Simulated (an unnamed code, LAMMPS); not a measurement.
# Glassy 58SiO2-12Al2O3-15Na2O-15K2O (mol %) (84 atoms) in motion

How do the atoms of glassy 58SiO2-12Al2O3-15Na2O-15K2O (mol %) (84 atoms) move, and what local order do they keep?

Calculated with the unnamed code; Kohn-Sham DFT, PBEsol, PAW (set soft_2), plane waves.

## (1) The structure

The cell holds 84 atoms: 15 Si, 6 Al, 8 Na, 8 K and 47 O. Its edges and angles: a = 10.534 Å, b = 10.534 Å, c = 10.534 Å, α = 90.0°, β = 90.0°, γ = 90.0°. 84 atoms (15 Si, 6 Al, 8 Na, 8 K, 47 O) placed at random at 2.53 g/cm³, melted at 4000 K for 10 ps at fixed volume with the Morse and Coulomb pair potential with partial charges (Pedone, Malavasi, Menziani, Cormack and Segre, J. Phys. Chem. B 110, 11780 (2006)). Quenched from 4000 K to 300 K at 30 K/ps and fixed volume, held 10 ps at zero pressure.

What the set-up can't give: The quench rate of 30 K/ps is orders of magnitude faster than experiment, which tends to freeze in extra defects. The network of bonds at the start is that of the classical potential that made the cell, and needn't be the one that DFT or experiment would give. The Brillouin zone is sampled at Γ only, in a cell whose shortest periodic width is 11 Å.

## (2) How the cell was made

A classical potential supplies the starting structure, since it reaches far longer times than DFT.

This step: classical MD, Morse and Coulomb pair potential with partial charges (Pedone, Malavasi, Menziani, Cormack and Segre, J. Phys. Chem. B 110, 11780 (2006)) (LAMMPS 22 Jul 2025 - Update 4).

File in.lmp:

```
# melt-quench of Si15Al6Na8K8O47
units metal
atom_style charge
boundary p p p
region box block 0 10.6376 0 10.6376 0 10.6376
create_box 5 box
mass 1 28.0850   # Si
mass 2 26.9815   # Al
mass 3 22.9898   # Na
mass 4 39.0983   # K
mass 5 15.9990   # O
create_atoms 1 random 15 304001 NULL overlap 1.5 maxtry 2000
create_atoms 2 random 6 304008 NULL overlap 1.5 maxtry 2000
create_atoms 3 random 8 304015 NULL overlap 1.5 maxtry 2000
create_atoms 4 random 8 304022 NULL overlap 1.5 maxtry 2000
create_atoms 5 random 47 304029 NULL overlap 1.5 maxtry 2000
pair_style hybrid/overlay pedone 5.5 coul/long 8.0
pair_coeff * * coul/long
pair_coeff 1 5 pedone 0.340554 2.006700 2.100000 1   # Si-O
pair_coeff 2 5 pedone 0.361581 1.900442 2.164818 0.9   # Al-O
pair_coeff 3 5 pedone 0.023363 1.763867 3.006315 5   # Na-O
pair_coeff 4 5 pedone 0.011612 2.062605 3.305308 5   # K-O
pair_coeff 5 5 pedone 0.042395 1.379316 3.618701 22   # O-O
set type 1 charge 2.4
set type 2 charge 1.8
set type 3 charge 0.6
set type 4 charge 0.6
set type 5 charge -1.2
kspace_style pppm 1.0e-4
neigh_modify delay 0 every 1 check yes
thermo_style custom step time temp pe press density
thermo_modify norm yes
timestep 0.002
thermo 100
# [... 15 lines left out ...]
fix md all nvt temp 4000 300 0.2
run 61667 post no
unfix md
thermo 1666
fix md all npt temp 300 300 0.2 iso 0 0 2
run 5000 post no
unfix md
write_dump all custom glass.dump id type xs ys zs modify sort id
```

Command:

```
$ lmp -in in.lmp -log none -nocite
```

Numbers of over 12 decimals in the logs are rounded to 6 here.

The program printed:

```text
LAMMPS (22 Jul 2025 - Update 4)
Created orthogonal box = (0 0 0) to (10.6376 10.6376 10.6376)
Created 15 atoms
Created 6 atoms
Created 8 atoms
Created 8 atoms
Created 47 atoms
PPPM initialization ...
  G vector (1/distance) = 0.38464551
  grid = 12 12 12
  estimated relative force accuracy = 4.3505145e-05
   Step          Time           Temp          PotEng         Press         Density
         0   0              0             -1.9334332      593608.81      2.5269772
        94   0.188          0             -12.765911     -7725.8545      2.5269772
94 steps with 84 atoms
Minimization stats:
  Stopping criterion = energy tolerance
  Energy initial, next-to-last, final =
     -1.93343319973807  -12.7647665331649  -12.7659114117764
  Force two-norm initial, final = 246.30302 1.8265613
  Iterations, force evaluations = 94 123
   Step          Time           Temp          PotEng         Press         Density
         0   0              4000          -12.765911      30353.612      2.5269772
       500   1              1923.4385     -12.64323       31255.136      2.5269772
      1000   2              1969.63       -12.578536      26867.321      2.5269772
1000 steps with 84 atoms
   Step          Time           Temp          PotEng         Press         Density
      1000   2              1969.63       -12.578536      26867.321      2.5269772
      1666   3.332          4163.8094     -12.22408       19317.225      2.5269772
      2499   4.998          3763.4382     -12.358878      57325.565      2.5269772
      3332   6.664          4229.8594     -12.326453      81789.457      2.5269772
      4165   8.33           3607.4757     -12.280145      51182.623      2.5269772
      4998   9.996          3847.1394     -12.192893      73792.988      2.5269772
      5831   11.662         3392.4979     -12.327222      48473.633      2.5269772
[... 1 line left out ...]
5000 steps with 84 atoms
   Step          Time           Temp          PotEng         Press         Density
[... 12 lines left out ...]
61667 steps with 84 atoms
   Step          Time           Temp          PotEng         Press         Density
[... 1 line left out ...]
     68306   136.612        324.76405     -12.935263     -2662.9448      2.6105485
     69972   139.944        330.05508     -12.933185     -3118.4191      2.5920817
     71638   143.276        290.01236     -12.938723     -406.32481      2.5814416
     72667   145.334        343.37527     -12.934147      2135.2332      2.6022956
5000 steps with 84 atoms
```

## (3) Dynamics at 900 K

A Nosé–Hoover thermostat steers the temperature while disturbing the dynamics little. The time step is 1.0 fs.

File input.yaml:

```yaml
crystal:
  lattice:
    - [10.53397, 0.0, 0.0]
    - [0.0, 10.53397, 0.0]
    - [0.0, 0.0, 10.53397]
  atoms:
    - { symbol: Si, position: [0.74929, 0.85349, 0.48258] }
    - { symbol: Si, position: [0.60174, 0.52035, 0.30415] }
    - { symbol: Si, position: [0.14741, 0.91141, 0.78771] }
    - { symbol: Si, position: [0.16019, 0.15241, 0.61261] }
    - { symbol: Si, position: [0.33345, 0.68705, 0.77446] }
    - { symbol: Si, position: [0.96903, 0.59374, 0.10905] }
    - { symbol: Si, position: [0.23088, 0.53775, 0.00721] }
    - { symbol: Si, position: [0.33407, 0.14925, 0.37701] }
    - { symbol: Si, position: [0.31704, 0.59193, 0.28812] }
    - { symbol: Si, position: [0.76316, 0.75684, 0.20065] }
    - { symbol: Si, position: [0.0659, 0.47628, 0.3771] }
    - { symbol: Si, position: [0.72198, 0.33272, 0.50804] }
    - { symbol: Si, position: [0.84556, 0.16986, 0.8756] }
    - { symbol: Si, position: [0.82757, 0.43285, 0.77115] }
    - { symbol: Si, position: [0.50122, 0.27614, 0.16762] }
    - { symbol: Al, position: [0.08295, 0.33373, 0.84792] }
    - { symbol: Al, position: [0.84484, 0.93945, 0.7063] }
    - { symbol: Al, position: [0.54824, 0.91459, 0.80569] }
    - { symbol: Al, position: [0.95837, 0.1821, 0.40605] }
    - { symbol: Al, position: [0.64831, 0.0096, 0.052] }
    - { symbol: Al, position: [0.56535, 0.09242, 0.54602] }
    - { symbol: Na, position: [0.17767, 0.49832, 0.63375] }
    - { symbol: Na, position: [0.56141, 0.2358, 0.84607] }
    - { symbol: Na, position: [0.01328, 0.68281, 0.69231] }
    - { symbol: Na, position: [0.74712, 0.09003, 0.28976] }
    - { symbol: Na, position: [0.57463, 0.63649, 0.65395] }
    - { symbol: Na, position: [0.41376, 0.40546, 0.52979] }
    - { symbol: Na, position: [0.80812, 0.61604, 0.55693] }
    - { symbol: Na, position: [0.79768, 0.71992, 0.91564] }
    - { symbol: K, position: [0.1207, 0.21506, 0.12755] }
    - { symbol: K, position: [0.42335, 0.81289, 0.48279] }
    - { symbol: K, position: [0.59349, 0.5246, 0.96948] }
    - { symbol: K, position: [0.83781, 0.29609, 0.16781] }
    - { symbol: K, position: [0.32798, 0.92772, 0.11949] }
    - { symbol: K, position: [0.02426, 0.94051, 0.07788] }
    - { symbol: K, position: [0.33691, 0.14919, 0.85079] }
    - { symbol: K, position: [0.08041, 0.878, 0.3844] }
    - { symbol: O, position: [0.36143, 0.58201, 0.67786] }
    - { symbol: O, position: [0.65049, 0.74755, 0.52189] }
    - { symbol: O, position: [0.59539, 0.25488, 0.54268] }
    - { symbol: O, position: [0.44448, 0.7859, 0.77818] }
    - { symbol: O, position: [0.86925, 0.84319, 0.57877] }
    - { symbol: O, position: [0.04539, 0.32689, 0.36401] }
    - { symbol: O, position: [0.83479, 0.09727, 0.73876] }
    - { symbol: O, position: [0.20346, 0.95164, 0.91328] }
    - { symbol: O, position: [0.01012, 0.54659, 0.49324] }
    - { symbol: O, position: [0.53707, 0.98753, 0.94699] }
    - { symbol: O, position: [0.69703, 0.85193, 0.1086] }
    - { symbol: O, position: [0.68255, 0.62755, 0.23248] }
    - { symbol: O, position: [0.31112, 0.61654, 0.90705] }
    - { symbol: O, position: [0.15539, 0.26182, 0.71587] }
    - { symbol: O, position: [0.98446, 0.20613, 0.9144] }
    - { symbol: O, position: [0.70428, 0.87144, 0.7842] }
    - { symbol: O, position: [0.00935, 0.52924, 0.24751] }
    - { symbol: O, position: [0.66073, 0.46267, 0.42943] }
    - { symbol: O, position: [0.77496, 0.82588, 0.33811] }
    - { symbol: O, position: [0.45922, 0.06687, 0.41579] }
    - { symbol: O, position: [0.22132, 0.50914, 0.3799] }
    - { symbol: O, position: [0.46477, 0.55905, 0.33769] }
    - { symbol: O, position: [0.45256, 0.31271, 0.02849] }
    - { symbol: O, position: [0.80713, 0.25023, 0.41369] }
    - { symbol: O, position: [0.09444, 0.61393, 0.02818] }
    - { symbol: O, position: [0.03064, 0.14114, 0.54102] }
    - { symbol: O, position: [0.38699, 0.26019, 0.27661] }
    - { symbol: O, position: [0.19625, 0.76037, 0.74625] }
    - { symbol: O, position: [0.77139, 0.31483, 0.85163] }
    - { symbol: O, position: [0.27125, 0.19024, 0.51085] }
    - { symbol: O, position: [0.87151, 0.50966, 0.0435] }
    - { symbol: O, position: [0.58781, 0.39366, 0.21275] }
    - { symbol: O, position: [0.59061, 0.14884, 0.1628] }
    - { symbol: O, position: [0.97507, 0.43924, 0.79063] }
    - { symbol: O, position: [0.99583, 0.89886, 0.78851] }
    - { symbol: O, position: [0.94076, 0.07797, 0.2837] }
    - { symbol: O, position: [0.69531, 0.99762, 0.5098] }
    - { symbol: O, position: [0.51167, 0.03265, 0.68933] }
    - { symbol: O, position: [0.23763, 0.06453, 0.30135] }
    - { symbol: O, position: [0.29956, 0.53883, 0.14217] }
    - { symbol: O, position: [0.9005, 0.72364, 0.14258] }
    - { symbol: O, position: [0.79954, 0.37911, 0.62472] }
    - { symbol: O, position: [0.77378, 0.09902, 0.98106] }
    - { symbol: O, position: [0.76315, 0.56606, 0.76969] }
    - { symbol: O, position: [0.18619, 0.40238, 0.95212] }
    - { symbol: O, position: [0.18438, 0.01603, 0.67904] }
    - { symbol: O, position: [0.28689, 0.7363, 0.28885] }
kpoints:
  mp_grid: { grid: [1, 1, 1] }
hamiltonian:
  xc: pbesol
scf:
  occupations: { method: fermi_dirac, width: 0.05 }
output:
  forces: true
md:
  timestep: 1.0
  n_steps: 250
  ensemble: nvt_nose_hoover
  temperature: 900
  initial_velocities: maxwell_boltzmann
  seed: 2184
```

Command:

```
$ dft run input.yaml --threads 4 --pin off --max-ram 8192MiB --backend cpu --events-out ev --progress --plain --runs-dir out
```

The program printed:

```text
Warning: md: disabling space-group detection — thermal motion breaks the input geometry's symmetry, so no spatial operation reduces the k-mesh or symmetrises the density; time reversal is kept, so that k and −k are solved as one point where they differ and the mesh holds both, and exact exchange and, on two spinor components, a DFT+U term hold to it where the run has them: [...]
Engine: dft, x86_64-unknown-linux-gnu
Pseudopotentials: kind: paw
Pseudopotential: Si, paw, valence charge 4, recommended cutoff 420 eV (normal), Si.paw
Pseudopotential: Al, paw, valence charge 3, recommended cutoff 420 eV (normal), Al.paw
Pseudopotential: Na, paw, valence charge 9, recommended cutoff 420 eV (normal), Na.paw
Pseudopotential: K, paw, valence charge 9, recommended cutoff 420 eV (normal), K.paw
Pseudopotential: O, paw, valence charge 6, recommended cutoff 420 eV (normal), O.paw
[... 3 lines on functional and potentials left out ...]
Crystal: 84 atoms, lattice volume = 1168.897 Å³
Basis set: ecut = 420 eV, 22887 PW (Γ), exchange–correlation on 144×144×144 points (8 copies of the dense FFT grid, shifted against one another)
Bands: 336, of which v1, the nominal top of the filled ones, is band 252 counted from 1 (251 counted from 0)
Symmetry: 1 space group operations
k-points: 1
[... 16 lines on functional and potentials left out ...]
Initial density: superposition of atomic densities (neutral atoms: chi_scale 0, normalization atom), corrected by the library's trained network
Initial wavefunctions: pseudopotential atomic-orbital guess
Functional: x = pbesol(κ = 0.804, μ = 0.123457), c = pbesol(β = 0.046)
SCF iter   1: F=—  HF=-62854.070610 eV  |F-HF|=—  |Δ(HF+E_count)|=         —  Δρ=1.08e-2  dr2=1.09e0  ethr=1.77e-3  ⟨swp⟩=5.0  Hψ=1398  notcnv=0  defer=74
preconditioner: auto → Resta (q_TF=auto, 2.371 Å⁻¹)  ε∞=3.0  [insulator: Δε(μ)=2.850 eV  Ē_g=16.884 eV  σ=0.050 eV  W_gap=1.00  n_scr=250 (ndim 8)  ℏωp=23.6 eV  f_vac=0.114  D(μ)=0.00/eV (n_scr^D=0)  ε∞_Penn≈3.0]
SCF iter   2: F=—  HF=-62853.758503 eV  |F-HF|=—  |Δ(HF+E_count)|=   3.12e-1  Δρ=2.09e-3  dr2=3.62e-2  ethr=2.16e-4  ⟨swp⟩=2.0  Hψ=573  notcnv=0  defer=80
SCF iter   3: F=—  HF=-62853.754985 eV  |F-HF|=—  |Δ(HF+E_count)|=   3.52e-3  Δρ=8.49e-4  dr2=9.99e-3  ethr=7.18e-6  ⟨swp⟩=2.0  Hψ=439  notcnv=0  defer=80
SCF iter   4: F=—  HF=-62853.756096 eV  |F-HF|=—  |Δ(HF+E_count)|=   1.11e-3  Δρ=5.39e-4  dr2=3.55e-3  ethr=1.98e-6  ⟨swp⟩=2.0  Hψ=430  notcnv=0  defer=80
SCF iter   5: F=—  HF=-62853.755894 eV  |F-HF|=—  |Δ(HF+E_count)|=   2.02e-4  Δρ=1.09e-4  dr2=2.29e-4  ethr=7.04e-7  ⟨swp⟩=2.0  Hψ=430  notcnv=0  defer=80
SCF iter   6: F=—  HF=-62853.756070 eV  |F-HF|=—  |Δ(HF+E_count)|=   1.76e-4  Δρ=6.59e-5  dr2=5.07e-5  ethr=4.54e-8  ⟨swp⟩=2.0  Hψ=490  notcnv=0  defer=80
SCF iter   7: F=—  HF=-62853.757248 eV  |F-HF|=—  |Δ(HF+E_count)|=   1.18e-3  Δρ=2.54e-5  dr2=8.90e-6  ethr=1.01e-8  ⟨swp⟩=2.0  Hψ=581  notcnv=0  defer=80
SCF iter   8: F=—  HF=-62853.757256 eV  |F-HF|=—  |Δ(HF+E_count)|=   7.97e-6  Δρ=9.39e-6  dr2=1.26e-6  ethr=1.77e-9  ⟨swp⟩=2.0  Hψ=490  notcnv=0  defer=80
SCF iter   9: F=—  HF=-62853.757258 eV  |F-HF|=—  |Δ(HF+E_count)|=   1.85e-6  Δρ=5.93e-6  dr2=4.11e-7  ethr=2.51e-10  ⟨swp⟩=2.0  Hψ=491  notcnv=0  defer=80
SCF iter  10: F=-62853.757258 eV  HF=-62853.757258 eV  |F-HF|=5.83e-8  |Δ(HF+E_count)|=   3.10e-7  Δρ=1.64e-6  dr2=4.30e-8  ethr=1.67e-11  ⟨swp⟩=2.0  Hψ=1080  notcnv=0
SCF 1 converged in 10 iterations: F = -62853.757258 eV  dr2 = 4.30e-8
[... from here on, the SCF cycles and remarks between the steps are left out, and one step in 2 is shown ...]
md step     0: t =     0.00 fs  T =   900.0 K  F+E_penalty+E_count = -62853.75725822 eV  E_kin = 9.655722 eV  conserved = -62844.10153630 eV  (10 SCF iters)
md step     1: t =     1.00 fs  T =   905.1 K  F+E_penalty+E_count = -62853.81208156 eV  E_kin = 9.710345 eV  conserved = -62844.10173517 eV  (8 SCF iters)
md step     3: t =     3.00 fs  T =   906.6 K  F+E_penalty+E_count = -62853.82817305 eV  E_kin = 9.726802 eV  conserved = -62844.10133166 eV  (9 SCF iters)
md step     5: t =     5.00 fs  T =   899.3 K  F+E_penalty+E_count = -62853.74790961 eV  E_kin = 9.647831 eV  conserved = -62844.09995186 eV  (4 SCF iters)
md step     7: t =     7.00 fs  T =   890.3 K  F+E_penalty+E_count = -62853.65050407 eV  E_kin = 9.551667 eV  conserved = -62844.09863020 eV  (4 SCF iters)
md step     9: t =     9.00 fs  T =   886.2 K  F+E_penalty+E_count = -62853.60664425 eV  E_kin = 9.507856 eV  conserved = -62844.09858065 eV  (3 SCF iters)
md step    11: t =    11.00 fs  T =   886.4 K  F+E_penalty+E_count = -62853.60919481 eV  E_kin = 9.509297 eV  conserved = -62844.09980261 eV  (4 SCF iters)
md step    13: t =    13.00 fs  T =   883.1 K  F+E_penalty+E_count = -62853.57475296 eV  E_kin = 9.474084 eV  conserved = -62844.10080303 eV  (4 SCF iters)
md step    15: t =    15.00 fs  T =   869.4 K  F+E_penalty+E_count = -62853.42725303 eV  E_kin = 9.327318 eV  conserved = -62844.10044838 eV  (4 SCF iters)
md step    17: t =    17.00 fs  T =   845.1 K  F+E_penalty+E_count = -62853.16444534 eV  E_kin = 9.066319 eV  conserved = -62844.09926939 eV  (3 SCF iters)
md step    19: t =    19.00 fs  T =   814.5 K  F+E_penalty+E_count = -62852.83467588 eV  E_kin = 8.738419 eV  conserved = -62844.09845084 eV  (4 SCF iters)
md step    21: t =    21.00 fs  T =   781.1 K  F+E_penalty+E_count = -62852.47490010 eV  E_kin = 8.380484 eV  conserved = -62844.09827683 eV  (4 SCF iters)
md step    23: t =    23.00 fs  T =   745.8 K  F+E_penalty+E_count = -62852.09295726 eV  E_kin = 8.001185 eV  conserved = -62844.09810114 eV  (4 SCF iters)
md step    25: t =    25.00 fs  T =   709.7 K  F+E_penalty+E_count = -62851.70152833 eV  E_kin = 7.614042 eV  conserved = -62844.09725097 eV  (4 SCF iters)
[...]
md step   243: t =   243.00 fs  T =   903.5 K  F+E_penalty+E_count = -62850.86350450 eV  E_kin = 9.693729 eV  conserved = -62844.09337244 eV  (4 SCF iters)
md step   245: t =   245.00 fs  T =   918.1 K  F+E_penalty+E_count = -62851.01260830 eV  E_kin = 9.849476 eV  conserved = -62844.09245065 eV  (4 SCF iters)
md step   247: t =   247.00 fs  T =   940.5 K  F+E_penalty+E_count = -62851.24889225 eV  E_kin = 10.090494 eV  conserved = -62844.09320758 eV  (3 SCF iters)
md step   249: t =   249.00 fs  T =   966.2 K  F+E_penalty+E_count = -62851.52169949 eV  E_kin = 10.366076 eV  conserved = -62844.09553147 eV  (4 SCF iters)
md step   250: t =   250.00 fs  T =   976.4 K  F+E_penalty+E_count = -62851.63019059 eV  E_kin = 10.475739 eV  conserved = -62844.09668677 eV  (8 SCF iters)
SCF converged after 8 iterations
Free energy (F): -62851.630191 eV
Harris-Foulkes:  -62851.630191 eV  (|F-HF|=5.16e-8)
Internal energy: -62851.630191 eV  (E = F + TS)
E sigma→0 (E₀):  -62851.630191 eV
Fermi energy:    5.754041 eV
--- Per-component energies (eV) ---
  E_band       = -3471.628493
  E_kinetic    = 12159.230162
  E_local      = -37060.780507  (includes V_loc(G=0)·N_el)
  E_nonlocal   = 3732.239225
  E_hartree    = 13525.304443
  E_xc         = -5900.840609
  E_vxc        = -7037.097710  (∫ρ·V_xc dr)
  E_paw        = -25523.468299  (= ΣΔE_a)
  E_vpaw       = -2315.952099  (= ΣTr[D̂ρ^β])
  E_aug_tail   = 0.117648  (compensation charges beyond the density's cutoff)
  E_ewald      = -23786.979660
  E_core_change = 3.547407  (= ΣΔE_core)
  E_smearing   = -0.000000  (= −TS)
  E_closure    = 0.000000  (closes the sum)
  Σ components = -62851.630191   (vs F -62851.630191, Δ=0.00e0)
--- Forces (eV/Å), atoms counted from 1 ---
  atom   1  Si     1.20315924     0.09323738     2.07420072
  atom   2  Si     1.51223838    -2.56278044     0.09739136
  atom   3  Si     0.32078849    -0.15113137    -0.28134825
  atom   4  Si    -1.02170225    -2.22677306    -3.66133379
  atom   5  Si    -2.19626463    -3.10268883     0.57328104
  atom   6  Si    -0.53729179     1.62282925     3.65204668
  atom   7  Si    -0.58739586    -2.25332424     0.70917616
  atom   8  Si     1.19350853    -1.91792137     6.18585001
  atom   9  Si     0.93327887    -1.74008806     1.34962070
  atom  10  Si     1.46963557     1.24649088    -3.12879197
  atom  11  Si     0.80654563    -1.82794970    -1.94686186
  atom  12  Si    -3.96427859    -0.58211983     0.48630296
  atom  13  Si    -2.37606653    -0.68435784    -0.52059338
  atom  14  Si     0.24663906    -0.69129092     1.00989440
[...]
atom  83  O     -0.40041077     0.81215040     1.69810250
  atom  84  O     -0.58845596     2.19481573    -0.15957426
  max |Σ_I F_I| component: 1.29e-4 eV/Å
--- MD trajectory: 250 steps, t = 0.0 → 250.0 fs ---
  final state: T = 976.4 K   F+E_penalty+E_count = -62851.63019059 eV   E_kin = 10.475739 eV
  conserved energy: peak-to-peak 1.267e-2 eV (1.509e-4 eV/atom) over 250.0 fs
```

It took 9.2 min on 4 threads of AMD EPYC 9R45, shared host; peak memory 1.6 GiB.

In the SCF lines HF is the Harris–Foulkes energy and dr2 the Hartree energy of the density residual, in eV; the loop may stop once dr2 is under the threshold and the program's other checks hold. Hψ counts applications of the Hamiltonian.

The program notes that it switched symmetry off.

Rows from the run:

| time (fs) | T (K) | potential (meV/atom) | conserved (meV/atom) |
| --- | --- | --- | --- |
| 0.0 | 900 | 0.0 | 0.00 |
| 17.0 | 845 | 7.1 | 0.03 |
| 33.0 | 695 | 26.7 | 0.08 |
| 50.0 | 827 | 11.4 | 0.07 |
| 67.0 | 760 | 22.1 | 0.06 |
| 83.0 | 889 | 8.6 | 0.05 |
| 100.0 | 770 | 27.2 | 0.08 |
| 117.0 | 874 | 18.0 | 0.07 |
| 133.0 | 851 | 25.1 | 0.09 |
| 150.0 | 888 | 24.5 | 0.08 |
| 167.0 | 920 | 24.0 | 0.02 |
| 183.0 | 767 | 46.3 | 0.13 |
| 200.0 | 914 | 30.1 | 0.09 |
| 217.0 | 954 | 26.8 | 0.08 |
| 233.0 | 896 | 35.0 | 0.10 |
| 250.0 | 976 | 25.3 | 0.06 |

Mean square displacement from the first frame to the last: Si 0.11 Å², Al 0.081 Å², Na 0.26 Å², K 0.46 Å², O 0.18 Å².

(Part 1 of 3 ends here.)

[Logs are printed without paths, hosts, clocks, repeated set-up lines and the standing remarks that a program may print on its own settings, such as how far it seeks lower states.]

[Hosts, paths, dates, database ids (printed as entryN), source tags and the programs' standing remarks are cut or masked in the printed files.]
